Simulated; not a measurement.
# Charge state −1 of H_i (bond centre, by S) in CdS (F-43m), part 2 of 2

How does the lattice of CdS (F-43m) respond to H_i (bond centre, by S) at charge −1, and which states lie at the filling edge? The model is a cell of 54 host atoms with 1 H put in.

Plane-wave PAW DFT, r2SCAN; relaxation and single points of a defect supercell at fixed charge in a uniform background.

So far: Starting point; Relaxation, r2SCAN.

### Step 3. Levels and charges at this geometry

Level of this step: plane-wave PAW DFT, r2SCAN; single point of a charged defect supercell on the structure relaxed with r2SCAN; PAW set soft_1.

Defect states can disperse in a cell of this size, so the energy is taken again at a 2×2×2 shifted mesh, on the relaxed structure. This run also reports how far each state near the gap is spread.

The sampling is now a 2×2×2 shifted mesh.

Input file qm1.point/input.yaml:

```yaml
crystal:
  checkpoint: "../qm1.relax.run"
  host: checkpoint
total_charge: -1
basis:
  ecutwfc: 500
  xc_grid: 2
hamiltonian:
  xc: r2scan
  pseudopotentials: { kind: paw, paw: { folder: soft_1 } }
kpoints:
  mp_grid: { grid: [2, 2, 2], shift: [0.5, 0.5, 0.5] }
scf:
  occupations: { method: fermi_dirac, width: 0.01 }
  max_iter: 60
output:
  forces: true
  eigenvalues: true
  charged_corrections:
    epsilon: 6.49
    static_epsilon: 10.34
    defect_position: [0.291667, 0.625, 0.625]
  eigenstates: { localisation: true }
  populations: true
  band_densities: [{ bands: [v1, v1] }, { bands: [c1, c1] }]
  write_density: true
  write_potential: true
  volumetric_format: npy
  elf: true
checkpoint:
  read: "../qm1.relax.run"
  write: "../qm1.point.run"
  compress: false
  write_wavefunctions: false
  write_every: 100000
```

Command:

```
dft run input.yaml --threads 4 --pin off --max-ram 15073MiB --backend cpu --events-out ev --progress --plain --runs-dir out
```

Numbers of over 12 decimals in the logs are rounded to 6 here.

The program printed:

```text
[...]
crystal.checkpoint: the structure is that of <dir>, a `relax` run, at its step 9: its result, under r2scan at a charge of -1 e; 55 atoms read, 0 with a starting moment; crystal.structure_sha256 for this input is
[...]
Crystal: 55 atoms, lattice volume = 1371.338 Å³
Basis set: ecut = 500 eV, 34717 PW (Γ), exchange–correlation on 192×192×192 points (8 copies of the dense FFT grid, shifted against one another)
Bands: 423, of which v1, the nominal top of the filled ones, is band 352 counted from 1 (351 counted from 0)
Symmetry: 1 space group operations
[...]
k-points: 4 of 8 (time reversal used)
[...]
SCF iter   7: F=-247748.076160 eV  HF=-247748.076160 eV  |F-HF|=1.75e-9  |Δ(HF+E_count)|=   1.79e-8  Δρ=1.20e-6  dr2=2.81e-8  dr2_τ=2.11e-9  ethr=1.42e-11  ⟨swp⟩=19.2  Hψ=15363  notcnv=0
SCF 1 converged in 7 iterations: F = -247748.076160 eV  dr2 = 2.81e-8
[...]
SCF converged after 7 iterations
Free energy (F): -247748.076160 eV
[...]
Internal energy: -247748.076160 eV  (E = F + TS)
E sigma→0 (E₀):  -247748.076160 eV
Fermi energy:    9.179511 eV
[...]
--- Forces (eV/Å), atoms counted from 1 ---
  atom   1  Cd     0.00825889     0.03002427     0.02674165
  atom   2  S     -0.01854357    -0.02274737    -0.01788055
  [... 7 atoms left out ...]
  atom  10  S     -0.04982734    -0.04773782    -0.04895528
  [... 1 atom left out ...]
  atom  12  S      0.01535330     0.01455900    -0.09427346
  [... 3 atoms left out ...]
  atom  16  S      0.01832856    -0.09497887     0.01942961
  atom  17  Cd     0.01643999     0.02618954     0.03087755
  [... 10 atoms left out ...]
  atom  28  S     -0.09366569     0.01738444     0.01463078
  atom  29  Cd     0.02790502     0.01019595     0.02192331
  [... 3 atoms left out ...]
  atom  33  Cd     0.02834576     0.02961270     0.01027682
  [... 1 atom left out ...]
  atom  35  Cd     0.00437826     0.00121184     0.00299484
  [... 12 atoms left out ...]
  atom  48  S     -0.02951551    -0.01113739    -0.03420085
  [... 6 atoms left out ...]
  atom  55  H      0.07195337     0.07258021     0.07019028
  max |Σ_I F_I| component: 3.80e-4 eV/Å
--- Charged-cell corrections in eV (Makov–Payne, q = -1.000 e, ε = 6.490 of the electrons, 10.340 with the ions) ---
[...]
E_corr1          = +0.288404  (monopole, q²α_M/2εL)
  F Makov-Payne    = n/a  (the rows are of the electrons' constant alone; dft place-levels tells what screens the charge)
[...]
--- Band table (eV) ---
[...]
[... further k-points left out ...]
--- Löwdin populations: 55 sites ---
  site symbol       q [e]
     0     Cd     18.7389
     1      S      7.1248
  [... 7 atoms left out ...]
     9      S      6.6355
  [... 1 atom left out ...]
    11      S      7.1151
  [... 3 atoms left out ...]
    15      S      7.1151
    16     Cd     18.7449
  [... 10 atoms left out ...]
    27      S      7.1149
    28     Cd     18.7449
  [... 3 atoms left out ...]
    32     Cd     18.7448
  [... 1 atom left out ...]
    34     Cd     18.8390
  [... 12 atoms left out ...]
    47      S      7.1205
  [... 6 atoms left out ...]
    54      H      0.9391
  spilling = 0.007200 (of n_electrons = 704.000000)
--- Band densities, each state counted as filled ---
  window                                       electrons  max residual (eV)  cut levels
  bands: [v1, v1]                               2.000000             2.2e-9           0
  bands: [c1, c1]                               2.000000             4.0e-4           0
```

The job ended after 4.8 min (4 threads of Arm Neoverse V2, shared host; peak memory 11 GiB; 18 min of CPU time).

Under r2SCAN at a 2×2×2 shifted mesh the largest force component on this structure is 0.09 eV/Å.

From eigenstates.tsv, first k-point; energies on the run's zero. The participation number counts the atoms that a state is spread over, of 55; bands count from 0.

| spin | band | energy (eV) | occupation | participation | largest share on | share |
| --- | --- | --- | --- | --- | --- | --- |
| both | 346 | 5.816 | 2.00 | 35.7 | S38 | 0.05 |
| both | 347 | 5.947 | 2.00 | 38.4 | S36 | 0.04 |
| both | 348 | 5.947 | 2.00 | 38.4 | S36 | 0.04 |
| both | 349 | 6.279 | 2.00 | 36.8 | S34 | 0.04 |
| both | 350 | 6.279 | 2.00 | 36.8 | S50 | 0.04 |
| both | 351 | 8.261 | 2.00 | 53.4 | Cd35 | 0.03 |
| both | 352 | 9.369 | 0.00 | 31.8 | Cd35 | 0.11 |
| both | 353 | 9.587 | 0.00 | 38.5 | S10 | 0.06 |
| both | 354 | 9.823 | 0.00 | 24.1 | H55 | 0.12 |
| both | 355 | 9.908 | 0.00 | 38.6 | Cd9 | 0.08 |
| both | 356 | 9.921 | 0.00 | 46.2 | Cd17 | 0.04 |

Under r2SCAN at the first k-point of a 2×2×2 shifted mesh, the highest filled state is spread over 53 of 55 atoms, and the lowest empty one, 1.11 eV above it, is spread over 32 of 55 atoms.

Valence electrons by atom (Löwdin), nearest atoms first, with the excess over far atoms of the same element, which can also hold differences between inequivalent host sites (the log counts sites from 0):

| atom | distance from the centre (Å) | electrons | excess |
| --- | --- | --- | --- |
| H55 | 0.30 | 0.939 | - |
| S10 | 1.65 | 6.636 | -0.489 |
| Cd35 | 2.06 | 18.839 | 0.095 |
| S16 | 3.26 | 7.115 | -0.010 |
| S12 | 3.26 | 7.115 | -0.010 |
| S28 | 3.26 | 7.115 | -0.010 |
| Cd29 | 3.37 | 18.745 | 0.001 |
| Cd17 | 3.38 | 18.745 | 0.001 |

Smooth density of the highest filled band in the ac plane at fractional y = 0.625, through the centre, with atoms of S and Cd and H within 0.45 Å of it.

Ten steps, logarithmic in the rise over the least value, from '0' (0.02 × 1e-2 Å⁻³) to '9' (2.02 × 1e-2 Å⁻³), each cell a mean:
```
44443456542333322466433333322565423
45543378886245542578763345433677752
23443168998524543378886234432478875
21233125787524554335776313333236665
11223221233345665432333212333332232
33333333445567766555443334333344433
34432234566667776544553234432234443
32331002567766664222343332321122333
44320344367776652577632333212565323
34431467755666541699974245422688752
23332367874345431479986334431477775
21232235675212332136775323332135665
11222222332001233222233333333222232
33322223332223333334444455433334332
34432123444334432224554345532234442
33332122244333431122344443432322343
33331356533333331466433344433566423
34442367764234432578763345433687752
23442157886324442368876324431478875
32333214676412343235776302332136776
22333322233212333332333111222222333
44443334432233333344443333322334433
34554333453224432234553234421124543
43454322244342331122343433421122343
```
Columns run along a (12.5 Å), rows up along c (12.5 Å). Atoms in or near the plane, at fractional coordinates: S at (0.25, 0.25), Cd at (0.00, 0.33), S at (0.59, 0.25), S at (0.58, 0.92), Cd at (0.33, 0.00), S at (0.92, 0.25), S at (0.92, 0.58), S at (0.92, 0.92), Cd at (0.67, 0.00), Cd at (0.67, 0.67), H at (0.28, 0.61).

Smooth density of the lowest empty band in the ac plane at fractional y = 0.625, through the centre, with atoms of S and Cd and H within 0.45 Å of it.

Ten steps, logarithmic in the rise over the least value, from '0' (0.03 × 1e-2 Å⁻³) to '9' (2.15 × 1e-2 Å⁻³), each cell a mean:
```
33444356642122220245532222320355422
24442368886334431466764234322566752
12331379998523432367665323322466664
11221036887424443235654211221245543
22222111233456665422221011222222211
44432234566788876544332233222233333
34543224678878887544442124321123433
32443203678887876322232221320012223
23332454478888764477641221110345422
23321367757777752699974234311466653
22223457874355541489986333321366665
20122455666312331047765443321035554
11111233333322222112333454432112221
33321122222344322223344566543223333
24431011233334432112444356653223432
32332012223233442111233334543222332
22232245532233331245422233432455422
23432356764223431356764234422567753
22332246665313332356665323321467765
22222014554201222135654312221145654
33333211121001222212221122222112222
55554333321123322223332344332223334
35665433342123431122332234432223443
43565443332221321012232333431122232
```
Columns run along a (12.5 Å), rows up along c (12.5 Å). Atoms in or near the plane, at fractional coordinates: S at (0.25, 0.25), Cd at (0.00, 0.33), S at (0.59, 0.25), S at (0.58, 0.92), Cd at (0.33, 0.00), S at (0.92, 0.25), S at (0.92, 0.58), S at (0.92, 0.92), Cd at (0.67, 0.00), Cd at (0.67, 0.67), H at (0.28, 0.61).

Electrostatic potential energy in the ac plane at fractional y = 0.625, through the centre, with atoms of S and Cd and H within 0.45 Å of it. With pseudopotentials it is smooth inside the atoms' cores, unlike the true potential.

Values in eV, 13 rows by 16 columns, each cell a mean:
```
 -9  -3   2 -17  -3  -5  -8   4 -11  -8  -3 -11   1  -4 -15  -1
  9   9   8 -13 -17   7   9   9  -6 -25   0   9   9   3 -22 -11
  9  11  11  10   5   1   6  10  10   5   4  10  11  11   6   2
-10   7  11  10   7  -8 -13   4  10   2 -15  -8   8  10   4 -15
-14   0   6   4  -6   3  -2   2   0   1  -9 -17  -1   3  -1  -5
  7   8   0 -24 -13   5  10   9 -11 -27   0   5   6  -2 -29  -8
 10  11  10  -2  -3   9  11  11   9  -3   2  10  11  10   1  -1
 -3   9  11  10   2  -1   7  11  11   4  -7   2  10  11   7  -6
-20  -4   8   6  -1 -18 -11   7   7   4 -15 -17   2   7   5 -10
 -1   1   2 -24 -11  -1  -6   4 -15 -20   1  -3   3  -6 -25  -3
  9  11  10  -4 -12   7  10  10   3 -15   0  10  11   8 -11  -7
  4  11  11   9   1   0   9  11  10   5   0   7  11  11   7  -1
-18   1  10   9  -6 -20  -8   9  10   2 -18 -14   6  10   7 -13
```
Columns run along a (12.5 Å; values clipped at the 3rd and 97th percentile), rows up along c (12.5 Å). Atoms in or near the plane, at fractional coordinates: S at (0.25, 0.25), Cd at (0.00, 0.33), S at (0.59, 0.25), S at (0.58, 0.92), Cd at (0.33, 0.00), S at (0.92, 0.25), S at (0.92, 0.58), S at (0.92, 0.92), Cd at (0.67, 0.00), Cd at (0.67, 0.67), H at (0.28, 0.61).

From the caveats of place-levels on the r2SCAN run of this state at a 2×2×2 shifted mesh, each cut to its opening words:

- charge −1: how wide its charge is, is not read beside other atoms or cores, and a band state would take no correction
- charge −1: a band-filling correction moves a carrier to the host's band edge, which changes its energy by -1.741 eV

### Step 4. Summary of results

| Property | Result |
| --- | --- |
| charge | −1 |
| total moment | none, the run has no spin polarisation |
| energy gained in the first finished relaxation of this state as set up | 3.88 eV, from the start as set up |
| largest displacement from the places given at the start | 0.78 Å |
| neighbours of H55 | S 1.34, Cd 2.36, Cd 3.18, Cd 3.19, Cd 3.20, S 3.45, S 3.46, S 3.48 Å |
| highest filled state at the first k-point | spread over 53 of 55 atoms |
| lowest empty state at the first k-point | 1.11 eV above it, spread over 32 of 55 atoms |

**Reading.** At charge −1 the cell relaxes by 3.88 eV from its start (a figure that depends in part on that start) in its first finished relaxation; after the last one (r2SCAN) atoms stand up to 0.78 Å from the places given at the start; at the first k-point the highest filled state is spread over 53 of 55 atoms and the lowest empty one lies 1.11 eV above it. place-levels (r2SCAN) holds charge −1 at 0 μB, and puts (0/−1) at 1.55 eV (with band filling) (no change of the lowest state) above the valence top, with a gap of 1.54 eV. The energy fell by 3.876 eV from the randomly displaced start; against the sites as typed, Cd35 ends farthest off, by 0.78 Å, once the mean shift is taken out. Against a neutral run at the same places, place-levels reads the difference in charge as wide (3.84 Å where it is widest against the cell, wide from 1.76 Å); the carrier so read can be that of either run. Under r2SCAN at a 2×2×2 shifted mesh, the place-levels run that reads this state adds a band-filling term of -1.74 eV, which it does where it finds carriers beyond a band edge of the host. Limits: r2SCAN makes the gap too small and tends to spread out bound carriers; spin–orbit coupling, which can matter with heavy atoms, is left out.

[Logs are printed without paths, hosts, clocks, repeated set-up lines and the standing remarks that a program may print on its own settings, such as how far it seeks lower states.]

[Hosts, paths, dates, database ids (printed as entryN), source tags and the programs' standing remarks are cut or masked in the printed files.]

[A defect's name tells the site on which it was built; relaxed atoms can leave that site.]

[For some hosts the program warned that the k-mesh of the response run may be too coarse for force constants and the static dielectric constant; such warnings are not shown here.]
